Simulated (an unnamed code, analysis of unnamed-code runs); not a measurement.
# Migration in Al2ZnS4 (Fd-3m): V_Zn hop (4.3 Å), charge −2, part 2 of 3

Wanted: path and barrier of a jump of Zn in Al2ZnS4 (Fd-3m) at charge −2. The case: V_Zn hop (4.3 Å), in a cell of 56 host atoms with 1 Zn taken out.

unnamed code; plane-wave PAW DFT, PBEsol; nudged elastic band between two relaxed defect structures at fixed charge in a uniform background.

So far: Starting point; Relaxation of the start point, charge −2; Relaxation of the end point, charge −2.

### Step 4. Nudged elastic band, charge −2

5 movable images are laid between the ends on a pair-potential path, which keeps atoms from colliding in the first guess. Each image feels the true force across the path and a spring force along it. The highest image is set to climb to the top of the path.

This step: plane-wave PAW DFT, PBEsol; nudged elastic band between two relaxed defect structures at fixed charge in a uniform background.

Contents of qm2.neb/input.yaml:

```yaml
crystal:
  lattice:
    - [9.9740448, 0.0, 0.0]
    - [0.0, 9.9740448, 0.0]
    - [0.0, 0.0, 9.9740448]
  atoms:
    - { symbol: Al, position: [0.37439354, 0.37470568, 0.62526268] }
    - { symbol: Al, position: [0.38230491, 0.87530397, 0.12485792] }
    - { symbol: Al, position: [0.87519448, 0.38268322, 0.12522923] }
    - { symbol: Al, position: [0.8749174, 0.87462364, 0.61720254] }
    - { symbol: Al, position: [0.37481147, 0.12456114, 0.87472105] }
    - { symbol: Al, position: [0.38219795, 0.62503434, 0.37577033] }
    - { symbol: Al, position: [0.87437988, 0.11681999, 0.37458222] }
    - { symbol: Al, position: [0.87577998, 0.62459432, 0.88234569] }
    - { symbol: Al, position: [0.12444197, 0.1247133, 0.62445678] }
    - { symbol: Al, position: [0.11856443, 0.62462605, 0.12481225] }
    - { symbol: Al, position: [0.62454782, 0.11874183, 0.12467729] }
    - { symbol: Al, position: [0.62462934, 0.62483006, 0.61895291] }
    - { symbol: Al, position: [0.12479283, 0.37421356, 0.87496549] }
    - { symbol: Al, position: [0.11677033, 0.87457291, 0.37442745] }
    - { symbol: Al, position: [0.62441327, 0.38242368, 0.37567137] }
    - { symbol: Al, position: [0.62507697, 0.87532148, 0.88226039] }
    - { symbol: Zn, position: [0.25031838, 0.25044383, 0.25093679] }
    - { symbol: Zn, position: [0.25007713, 0.75083031, 0.75038369] }
    - { symbol: Zn, position: [0.75065263, 0.25044576, 0.75032451] }
    - { symbol: Zn, position: [-0.00317743, -0.00276535, 0.00162385] }
    - { symbol: Zn, position: [-0.00325257, 0.5013494, 0.49698192] }
    - { symbol: Zn, position: [0.50134376, -0.00299234, 0.49703058] }
    - { symbol: Zn, position: [0.50106411, 0.50132956, 0.00119991] }
    - { symbol: S, position: [0.38221734, 0.11745783, 0.11538026] }
    - { symbol: S, position: [0.38224721, 0.6153779, 0.61789176] }
    - { symbol: S, position: [0.88392542, 0.11669068, 0.6166902] }
    - { symbol: S, position: [0.8835551, 0.61767414, 0.11762268] }
    - { symbol: S, position: [0.365678, 0.36547927, 0.8659742] }
    - { symbol: S, position: [0.36284258, 0.86596024, 0.36593333] }
    - { symbol: S, position: [0.86557369, 0.36294476, 0.36612352] }
    - { symbol: S, position: [0.86621497, 0.86579416, 0.8629957] }
    - { symbol: S, position: [0.38249696, 0.38293134, 0.38535286] }
    - { symbol: S, position: [0.38290566, 0.88475444, 0.88282587] }
    - { symbol: S, position: [0.8849539, 0.3826318, 0.88310699] }
    - { symbol: S, position: [0.88173061, 0.88180065, 0.38194154] }
    - { symbol: S, position: [0.36591863, 0.13347757, 0.63355133] }
    - { symbol: S, position: [0.36406405, 0.63362436, 0.13386762] }
    - { symbol: S, position: [0.86642574, 0.13679266, 0.13343422] }
    - { symbol: S, position: [0.86663556, 0.63334178, 0.63671558] }
    - { symbol: S, position: [0.13324423, 0.36595529, 0.63367597] }
    - { symbol: S, position: [0.13656777, 0.86654372, 0.1332384] }
    - { symbol: S, position: [0.63339577, 0.36424196, 0.13377781] }
    - { symbol: S, position: [0.63346195, 0.86668652, 0.63667829] }
    - { symbol: S, position: [0.13351325, 0.13316079, 0.86597399] }
    - { symbol: S, position: [0.13652844, 0.63330045, 0.36669609] }
    - { symbol: S, position: [0.63306222, 0.13667494, 0.36661156] }
    - { symbol: S, position: [0.63389741, 0.63354773, 0.86428487] }
    - { symbol: S, position: [0.11737119, 0.38230982, 0.11556004] }
    - { symbol: S, position: [0.11680113, 0.88408225, 0.61656939] }
    - { symbol: S, position: [0.61513026, 0.38244215, 0.61779766] }
    - { symbol: S, position: [0.61746299, 0.88370299, 0.11740215] }
    - { symbol: S, position: [0.1165198, 0.11675276, 0.38399194] }
    - { symbol: S, position: [0.1176523, 0.61505517, 0.88245077] }
    - { symbol: S, position: [0.6153985, 0.11745387, 0.88230918] }
    - { symbol: S, position: [0.61731227, 0.61762478, 0.38391715] }
total_charge: -2
basis:
  ecutwfc: 420
  xc_grid: 2
hamiltonian:
  xc: pbesol
kpoints:
  mp_grid: { grid: [1, 1, 1], shift: [0.25, 0.25, 0.25] }
scf:
  occupations: { method: fixed }
  max_iter: 120
output:
  forces: true
neb:
  images: 5
  f_tol: 0.04
  climbing: true
  initial_path: idpp
  max_iterations: 45
  order_check: false
  final_atoms:
    - { symbol: Al, position: [0.37439716, 0.36735169, 0.62497426] }
    - { symbol: Al, position: [0.37529544, 0.87545109, 0.13304417] }
[... 1 atom line left out ...]
    - { symbol: Al, position: [0.86728157, 0.87463654, 0.62498884] }
[... 1 atom line left out ...]
    - { symbol: Al, position: [0.37525643, 0.6331205, 0.37551575] }
    - { symbol: Al, position: [0.8672055, 0.12494464, 0.37455626] }
[... 3 atom lines left out ...]
    - { symbol: Al, position: [0.62485738, 0.12511939, 0.13138096] }
[... 10 atom lines left out ...]
    - { symbol: Zn, position: [0.74850447, -0.24735661, 0.25267451] }
[... 6 atom lines left out ...]
    - { symbol: S, position: [0.36807879, 0.86827186, 0.3682181] }
[... 5 atom lines left out ...]
    - { symbol: S, position: [0.88682411, 0.88394071, 0.38394241] }
[... 7 atom lines left out ...]
    - { symbol: S, position: [0.6320865, 0.86648507, 0.63220873] }
[... 2 atom lines left out ...]
    - { symbol: S, position: [0.63203777, 0.13220675, 0.36647158] }
[... 4 atom lines left out ...]
    - { symbol: S, position: [0.61643081, 0.88331615, 0.11319216] }
[... 3 atom lines left out ...]
    - { symbol: S, position: [0.61640856, 0.61321362, 0.38328807] }
```

Launch:

```console
dft run input.yaml --threads 4 --pin off --max-ram 7536MiB --backend cpu --events-out ev --progress --plain --runs-dir out
```

Numbers of over 12 decimals in the logs are rounded to 6 here.

Output:

```text
[...]
Warning: neb: disabling space-group detection — the band's intermediate images generally break the endpoint symmetry, so the full k-mesh is solved, and no spatial operation symmetrises the density, except that a semilocal band can use its path's symmetry [...]
[...]
parallel-image band execution: 4 concurrent image workers
NEB image 0
Crystal: 55 atoms, lattice volume = 992.234 Å³
Basis set: ecut = 420 eV, 19381 PW (Γ), exchange–correlation on 144×144×144 points (8 copies of the dense FFT grid, shifted against one another)
Bands: 218, of which v1, the nominal top of the filled ones, is band 163 counted from 1 (162 counted from 0)
Symmetry: 1 space group operations
k-points: 1
[...]
SCF iter   1: F=—  HF=-59720.523493 eV  |F-HF|=—  |Δ(HF+E_count)|=         —  Δρ=1.95e-2  dr2=3.19e0  ethr=1.77e-3  ⟨swp⟩=5.0  Hψ=697  notcnv=0  defer=52
[...]
SCF iter  10: F=-59719.559380 eV  HF=-59719.559380 eV  |F-HF|=1.59e-8  |Δ(HF+E_count)|=   1.63e-7  Δρ=1.37e-6  dr2=2.29e-8  ethr=3.07e-11  ⟨swp⟩=4.0  Hψ=710  notcnv=0
SCF 1 converged in 10 iterations: F = -59719.559380 eV  dr2 = 2.29e-8
[...]
NSCF: frozen V_eff on 1 k-points
NEB image 6
SCF iter   1: F=—  HF=-59720.523650 eV  |F-HF|=—  |Δ(HF+E_count)|=         —  Δρ=1.95e-2  dr2=3.19e0  ethr=1.77e-3  ⟨swp⟩=5.0  Hψ=697  notcnv=0  defer=52
[...]
SCF iter  10: F=-59719.559763 eV  HF=-59719.559763 eV  |F-HF|=1.67e-8  |Δ(HF+E_count)|=   1.65e-7  Δρ=1.35e-6  dr2=2.25e-8  ethr=3.07e-11  ⟨swp⟩=4.0  Hψ=709  notcnv=0
SCF 2 converged in 10 iterations: F = -59719.559763 eV  dr2 = 2.25e-8
[...]
NEB end point (image 0): max|allowed force component| = 1.452e-2 eV/Å (the criterion of neb.relax_end_points is 1.000e-2)
NEB end point (image 6): max|allowed force component| = 1.008e-2 eV/Å (the criterion of neb.relax_end_points is 1.000e-2)
NEB image 1
SCF iter   1: F=—  HF=-59719.654014 eV  |F-HF|=—  |Δ(HF+E_count)|=         —  Δρ=1.93e-2  dr2=3.10e0  ethr=1.77e-3  ⟨swp⟩=5.0  Hψ=699  notcnv=0  defer=52
[...]
SCF iter  11: F=-59718.709067 eV  HF=-59718.709067 eV  |F-HF|=1.28e-8  |Δ(HF+E_count)|=   2.43e-8  Δρ=1.16e-6  dr2=1.91e-8  ethr=3.07e-11  ⟨swp⟩=4.0  Hψ=648  notcnv=0
SCF 3 converged in 11 iterations: F = -59718.709067 eV  dr2 = 1.91e-8
NEB image 2
SCF iter   1: F=—  HF=-59718.655654 eV  |F-HF|=—  |Δ(HF+E_count)|=         —  Δρ=1.92e-2  dr2=3.01e0  ethr=1.77e-3  ⟨swp⟩=5.0  Hψ=700  notcnv=0  defer=52
[...]
SCF iter  11: F=-59717.731793 eV  HF=-59717.731793 eV  |F-HF|=1.89e-8  |Δ(HF+E_count)|=   4.11e-8  Δρ=1.30e-6  dr2=2.50e-8  ethr=3.07e-11  ⟨swp⟩=4.0  Hψ=664  notcnv=0
SCF 4 converged in 11 iterations: F = -59717.731793 eV  dr2 = 2.50e-8
NEB image 3
SCF iter   1: F=—  HF=-59718.313414 eV  |F-HF|=—  |Δ(HF+E_count)|=         —  Δρ=1.91e-2  dr2=2.98e0  ethr=1.77e-3  ⟨swp⟩=5.0  Hψ=698  notcnv=0  defer=52
[...]
SCF iter  11: F=-59717.397700 eV  HF=-59717.397700 eV  |F-HF|=2.18e-8  |Δ(HF+E_count)|=   4.10e-8  Δρ=1.37e-6  dr2=2.77e-8  ethr=3.07e-11  ⟨swp⟩=4.0  Hψ=675  notcnv=0
SCF 5 converged in 11 iterations: F = -59717.397700 eV  dr2 = 2.77e-8
NEB image 4
SCF iter   1: F=—  HF=-59718.671623 eV  |F-HF|=—  |Δ(HF+E_count)|=         —  Δρ=1.92e-2  dr2=3.01e0  ethr=1.77e-3  ⟨swp⟩=5.0  Hψ=700  notcnv=0  defer=52
[...]
SCF iter  11: F=-59717.747736 eV  HF=-59717.747736 eV  |F-HF|=2.04e-8  |Δ(HF+E_count)|=   5.64e-8  Δρ=1.25e-6  dr2=2.43e-8  ethr=3.07e-11  ⟨swp⟩=4.0  Hψ=664  notcnv=0
SCF 6 converged in 11 iterations: F = -59717.747736 eV  dr2 = 2.43e-8
NEB image 5
SCF iter   1: F=—  HF=-59719.666035 eV  |F-HF|=—  |Δ(HF+E_count)|=         —  Δρ=1.93e-2  dr2=3.10e0  ethr=1.77e-3  ⟨swp⟩=5.0  Hψ=699  notcnv=0  defer=52
[...]
SCF iter  11: F=-59718.720622 eV  HF=-59718.720622 eV  |F-HF|=1.13e-8  |Δ(HF+E_count)|=   4.77e-9  Δρ=1.22e-6  dr2=2.00e-8  ethr=3.07e-11  ⟨swp⟩=4.0  Hψ=657  notcnv=0
SCF 7 converged in 11 iterations: F = -59718.720622 eV  dr2 = 2.00e-8
NEB iter   1: max|band force component| = 2.616e0 eV/Å  barrier→ = 2.1617 eV  barrier← = 2.1621 eV  Δτ_max = 0.1548 Å  (75 SCF iters)
NEB image 1
[...]
iter 1 solved again at ethr=2.22e-5 eV; its pass at ethr=3.10e-3 eV (dr2=7.23e-2 eV) is discarded
[...]
SCF iter   8: F=-59719.088667 eV  HF=-59719.088667 eV  |F-HF|=7.07e-8  |Δ(HF+E_count)|=   3.88e-7  Δρ=3.52e-6  dr2=9.09e-8  ethr=3.07e-11  ⟨swp⟩=3.0  Hψ=844  notcnv=0
SCF 8 converged in 8 iterations: F = -59719.088667 eV  dr2 = 9.09e-8
NEB image 2
[...]
SCF iter   9: F=-59718.672592 eV  HF=-59718.672592 eV  |F-HF|=1.58e-8  |Δ(HF+E_count)|=   8.75e-8  Δρ=1.30e-6  dr2=2.21e-8  ethr=3.07e-11  ⟨swp⟩=4.0  Hψ=644  notcnv=0
SCF 9 converged in 9 iterations: F = -59718.672592 eV  dr2 = 2.21e-8
NEB image 3
[...]
SCF iter   9: F=-59718.606542 eV  HF=-59718.606542 eV  |F-HF|=2.14e-8  |Δ(HF+E_count)|=   9.25e-8  Δρ=1.50e-6  dr2=3.12e-8  ethr=3.07e-11  ⟨swp⟩=4.0  Hψ=679  notcnv=0
SCF 10 converged in 9 iterations: F = -59718.606542 eV  dr2 = 3.12e-8
NEB image 4
[...]
SCF iter   9: F=-59718.674055 eV  HF=-59718.674055 eV  |F-HF|=2.26e-8  |Δ(HF+E_count)|=   8.04e-8  Δρ=1.45e-6  dr2=2.82e-8  ethr=3.07e-11  ⟨swp⟩=4.0  Hψ=678  notcnv=0
SCF 11 converged in 9 iterations: F = -59718.674055 eV  dr2 = 2.82e-8
NEB image 5
[...]
SCF iter   8: F=-59719.095584 eV  HF=-59719.095584 eV  |F-HF|=7.31e-8  |Δ(HF+E_count)|=   3.93e-7  Δρ=3.57e-6  dr2=9.42e-8  ethr=3.07e-11  ⟨swp⟩=3.0  Hψ=843  notcnv=0
SCF 12 converged in 8 iterations: F = -59719.095584 eV  dr2 = 9.42e-8
NEB iter   2: max|band force component| = 9.343e-1 eV/Å  barrier→ = 0.9528 eV  barrier← = 0.9532 eV  Δτ_max = 0.0980 Å  (43 SCF iters)
NEB image 1
[...]
SCF iter   9: F=-59719.141284 eV  HF=-59719.141284 eV  |F-HF|=6.60e-9  |Δ(HF+E_count)|=   6.89e-8  Δρ=1.01e-6  dr2=9.14e-9  ethr=3.07e-11  ⟨swp⟩=4.0  Hψ=548  notcnv=0
SCF 13 converged in 9 iterations: F = -59719.141284 eV  dr2 = 9.14e-9
NEB image 2
[...]
SCF iter   8: F=-59718.813021 eV  HF=-59718.813021 eV  |F-HF|=9.23e-8  |Δ(HF+E_count)|=   4.35e-8  Δρ=3.14e-6  dr2=6.40e-8  ethr=3.07e-11  ⟨swp⟩=4.0  Hψ=679  notcnv=0
SCF 14 converged in 8 iterations: F = -59718.813021 eV  dr2 = 6.40e-8
NEB image 3
[...]
SCF iter   8: F=-59718.819751 eV  HF=-59718.819751 eV  |F-HF|=1.94e-8  |Δ(HF+E_count)|=   4.27e-7  Δρ=2.35e-6  dr2=8.66e-8  ethr=3.07e-11  ⟨swp⟩=3.0  Hψ=844  notcnv=0
[...]
NEB iter   5: max|band force component| = 1.041e-1 eV/Å  barrier→ = 0.7328 eV  barrier← = 0.7332 eV  CI = image 4  Δτ_max = 0.0588 Å  (32 SCF iters)
[...]
NEB iter   6: max|band force component| = 4.456e-2 eV/Å  barrier→ = 0.7306 eV  barrier← = 0.7310 eV  CI = image 4  Δτ_max = 0.0095 Å  (35 SCF iters)
NEB image 1
[...]
SCF iter   5: F=-59719.205968 eV  HF=-59719.205968 eV  |F-HF|=1.35e-8  |Δ(HF+E_count)|=   5.69e-8  Δρ=1.42e-6  dr2=2.06e-8  ethr=3.07e-11  ⟨swp⟩=4.0  Hψ=596  notcnv=0
SCF 33 converged in 5 iterations: F = -59719.205968 eV  dr2 = 2.06e-8
NEB image 2
[...]
SCF iter   5: F=-59718.878999 eV  HF=-59718.878999 eV  |F-HF|=8.54e-8  |Δ(HF+E_count)|=   2.80e-7  Δρ=2.92e-6  dr2=7.42e-8  ethr=3.07e-11  ⟨swp⟩=3.0  Hψ=676  notcnv=0
SCF 34 converged in 5 iterations: F = -59718.878999 eV  dr2 = 7.42e-8
NEB image 3
[...]
SCF iter   5: F=-59718.833938 eV  HF=-59718.833938 eV  |F-HF|=8.70e-8  |Δ(HF+E_count)|=   8.61e-7  Δρ=3.02e-6  dr2=8.77e-8  ethr=3.07e-11  ⟨swp⟩=3.0  Hψ=844  notcnv=0
SCF 35 converged in 5 iterations: F = -59718.833938 eV  dr2 = 8.77e-8
NEB image 4
[...]
SCF iter   6: F=-59718.829039 eV  HF=-59718.829039 eV  |F-HF|=1.57e-8  |Δ(HF+E_count)|=   3.60e-8  Δρ=1.54e-6  dr2=2.58e-8  ethr=3.07e-11  ⟨swp⟩=4.0  Hψ=646  notcnv=0
SCF 36 converged in 6 iterations: F = -59718.829039 eV  dr2 = 2.58e-8
NEB image 5
[...]
SCF iter   5: F=-59719.077447 eV  HF=-59719.077447 eV  |F-HF|=2.78e-8  |Δ(HF+E_count)|=   1.36e-7  Δρ=1.74e-6  dr2=2.87e-8  ethr=3.07e-11  ⟨swp⟩=2.0  Hψ=681  notcnv=0
SCF 37 converged in 5 iterations: F = -59719.077447 eV  dr2 = 2.87e-8
NEB image 1
[...]
NEB image 2
[...]
NEB image 3
[...]
NEB image 5
[...]
NEB image 4
[...]
the band table was solved once a step of the walk had ended and its energy, with any forces and stress, was formed, with the checks that follow a solve (1107 applications of the Hamiltonian). They found nothing against the state; [...]
NEB iter   7: max|band force component| = 2.714e-2 eV/Å  barrier→ = 0.7303 eV  barrier← = 0.7307 eV  CI = image 4  Δτ_max = 0.0000 Å  (26 SCF iters)
SCF converged after 6 iterations
Free energy (F): -59718.829039 eV
[...]
Internal energy: -59718.829039 eV  (E = F + TS)
E sigma→0 (E₀):  -59718.829039 eV
Fermi energy:    6.088455 eV
[...]
--- Forces (eV/Å), atoms counted from 1 ---
  atom   1  Al    -0.00252285     0.00248730     0.00285364
  atom   2  Al     0.00231113    -0.00279401    -0.00517862
  [... 1 atom left out ...]
  atom   4  Al     0.00541135    -0.00354443    -0.00257851
  [... 1 atom left out ...]
  atom   6  Al     0.00032108    -0.00727209    -0.00269628
  atom   7  Al     0.00257951    -0.00417000    -0.00303755
  [... 14 atoms left out ...]
  atom  22  Zn     0.00268167     0.00108255    -0.00315871
  [... 6 atoms left out ...]
  atom  29  S     -0.00478047     0.00196909     0.00123060
  [... 5 atoms left out ...]
  atom  35  S      0.00160140     0.00191565     0.00162530
  [... 7 atoms left out ...]
  atom  43  S     -0.00163171     0.00300263     0.00392584
  [... 2 atoms left out ...]
  atom  46  S     -0.00262744     0.00924808     0.00383899
  [... 4 atoms left out ...]
  atom  51  S     -0.00186338     0.00214091    -0.00209271
  [... 3 atoms left out ...]
  atom  55  S     -0.00415077    -0.00855372     0.00498039
  max |Σ_I F_I| component: 1.68e-5 eV/Å
--- Band table (eV) ---
[...]
this run last wrote the band of iteration 7 to <dir>
--- NEB band (7 images, 7 band iterations, 294 SCF iterations) ---
  forward barrier  = 0.730341 eV
  backward barrier = 0.730724 eV
  climbing image's point = of an order that was not read
  energies are F+E_penalty+E_count in eV, relative to image 0
  image     s (Å)  Δ vs image 0  max|band force component| (eV/Å)
      0    0.0000      0.000000                                 —
      1    0.6571      0.353412                          4.719e-3
      2    1.3143      0.680381                          9.550e-3
      3    1.9714      0.725443                          2.714e-2
  *   4    2.6283      0.730341                          9.539e-3
      5    3.4877      0.481934                          5.866e-3
      6    4.3468     -0.000383                                 —
  climbing-image geometry (image 4):
  cell:  # Å, volume = 992.2336 Å³
    - [9.9740448, 0.0, 0.0]
    - [0.0, 9.9740448, 0.0]
    - [0.0, 0.0, 9.9740448]
  atoms:
    - { symbol: Al, position: [0.373971, 0.367135, 0.625433] }
    - { symbol: Al, position: [0.376112, 0.875592, 0.128549] }
    - { symbol: Al, position: [0.876542, 0.382035, 0.123701] }
    - { symbol: Al, position: [0.871394, 0.874878, 0.623560] }
    - { symbol: Al, position: [0.373967, 0.125372, 0.867138] }
    - { symbol: Al, position: [0.376133, 0.628568, 0.375637] }
    - { symbol: Al, position: [0.871436, 0.123540, 0.374891] }
    - { symbol: Al, position: [0.876528, 0.623671, 0.882026] }
    - { symbol: Al, position: [0.131522, 0.125487, 0.625540] }
    - { symbol: Al, position: [0.118867, 0.623728, 0.123774] }
    - { symbol: Al, position: [0.624586, 0.124301, 0.127518] }
    - { symbol: Al, position: [0.624565, 0.627575, 0.624293] }
    - { symbol: Al, position: [0.125240, 0.374631, 0.874670] }
    - { symbol: Al, position: [0.132950, 0.874546, 0.374592] }
    - { symbol: Al, position: [0.625343, 0.367101, 0.374350] }
    - { symbol: Al, position: [0.625397, 0.874242, 0.867094] }
    - { symbol: Zn, position: [0.252828, 0.247941, 0.250976] }
    - { symbol: Zn, position: [0.252803, 0.750941, 0.748031] }
    - { symbol: Zn, position: [0.750310, 0.248210, 0.748292] }
    - { symbol: Zn, position: [-0.002749, -0.000136, 0.001632] }
    - { symbol: Zn, position: [-0.002779, 0.501564, 0.499886] }
    - { symbol: Zn, position: [0.649768, -0.150195, 0.349757] }
    - { symbol: Zn, position: [0.498437, 0.501340, 0.001446] }
    - { symbol: S, position: [0.382485, 0.117179, 0.112362] }
    - { symbol: S, position: [0.382442, 0.612362, 0.617262] }
    - { symbol: S, position: [0.886617, 0.116760, 0.616797] }
    - { symbol: S, position: [0.883406, 0.617588, 0.117586] }
    - { symbol: S, position: [0.365884, 0.366847, 0.866879] }
    - { symbol: S, position: [0.373863, 0.866486, 0.366505] }
    - { symbol: S, position: [0.866010, 0.365832, 0.365385] }
    - { symbol: S, position: [0.866074, 0.865358, 0.865888] }
    - { symbol: S, position: [0.385135, 0.384311, 0.383820] }
    - { symbol: S, position: [0.385168, 0.883802, 0.884352] }
    - { symbol: S, position: [0.884446, 0.382475, 0.882488] }
    - { symbol: S, position: [0.881553, 0.884718, 0.384745] }
    - { symbol: S, position: [0.366605, 0.131991, 0.631992] }
    - { symbol: S, position: [0.363495, 0.633283, 0.133313] }
    - { symbol: S, position: [0.867092, 0.137043, 0.132829] }
    - { symbol: S, position: [0.867092, 0.632801, 0.637016] }
    - { symbol: S, position: [0.132425, 0.367353, 0.633397] }
    - { symbol: S, position: [0.134129, 0.866135, 0.133869] }
    - { symbol: S, position: [0.634183, 0.366636, 0.133521] }
    - { symbol: S, position: [0.633617, 0.865464, 0.626782] }
    - { symbol: S, position: [0.132440, 0.133362, 0.867372] }
    - { symbol: S, position: [0.134144, 0.633831, 0.366174] }
    - { symbol: S, position: [0.633651, 0.126633, 0.365437] }
    - { symbol: S, position: [0.634168, 0.633408, 0.866675] }
    - { symbol: S, position: [0.117838, 0.382096, 0.116069] }
    - { symbol: S, position: [0.115405, 0.883226, 0.614814] }
    - { symbol: S, position: [0.616201, 0.383397, 0.614942] }
    - { symbol: S, position: [0.614668, 0.885188, 0.117957] }
    - { symbol: S, position: [0.115431, 0.114799, 0.383275] }
    - { symbol: S, position: [0.117837, 0.616015, 0.882114] }
    - { symbol: S, position: [0.616157, 0.114883, 0.883434] }
    - { symbol: S, position: [0.614686, 0.618053, 0.385195] }
```

It took 8.7 min on 4 threads of Arm Neoverse V1, shared host; peak memory 4.7 GiB.

In the SCF lines HF is the Harris–Foulkes energy and dr2 the Hartree energy of the density residual, in eV; the loop may stop once dr2 is under the threshold and the program's other checks hold. Hψ counts applications of the Hamiltonian.

The path, image by image:

```tsv
image	path (Å)	energy (eV)	Zn22: x, y, z (Å)
0	0.000	0.0000	5.000, -0.030, 4.957
1	0.657	0.3534	5.371, -0.395, 4.593
2	1.314	0.6804	5.755, -0.772, 4.215
3	1.971	0.7254	6.126, -1.136, 3.848
4	2.628	0.7303	6.481, -1.498, 3.488
5	3.488	0.4819	6.976, -1.985, 3.002
6	4.347	-0.0004	7.466, -2.467, 2.520
```

Read from the output:

- free energy: -59718.8290 eV
- barrier forward: 0.7303 eV
- barrier backward: 0.7307 eV
- end less start: -3.83e-4 eV
- hop length: 4.238 Å

Track of the atom that was set to move:

```tsv
image	x (Å)	y (Å)	z (Å)	nearest neighbour	distance (Å)
0	5	-0.03	4.957	S	2.308
1	5.371	-0.395	4.593	S	2.238
2	5.755	-0.772	4.215	S	2.274
3	6.126	-1.136	3.848	S	2.445
4	6.481	-1.498	3.488	S	2.364
5	6.976	-1.985	3.002	S	2.235
6	7.466	-2.467	2.52	S	2.309
```

The band met its tolerance of 0.04 eV/Å after 7 iterations, with image 4 on top (the start counts as 0). Zn22, which moves farthest between the ends, has 4 S at 2.31 to 2.35 Å nearest at the start and 3 S at 2.36 Å at the top.

[end of part 2 of 3]

[Logs are printed without paths, hosts, clocks, repeated set-up lines and the standing remarks that a program may print on its own settings, such as how far it seeks lower states.]

[Hosts, paths, dates, database ids (printed as entryN), source tags and the programs' standing remarks are cut or masked in the printed files.]
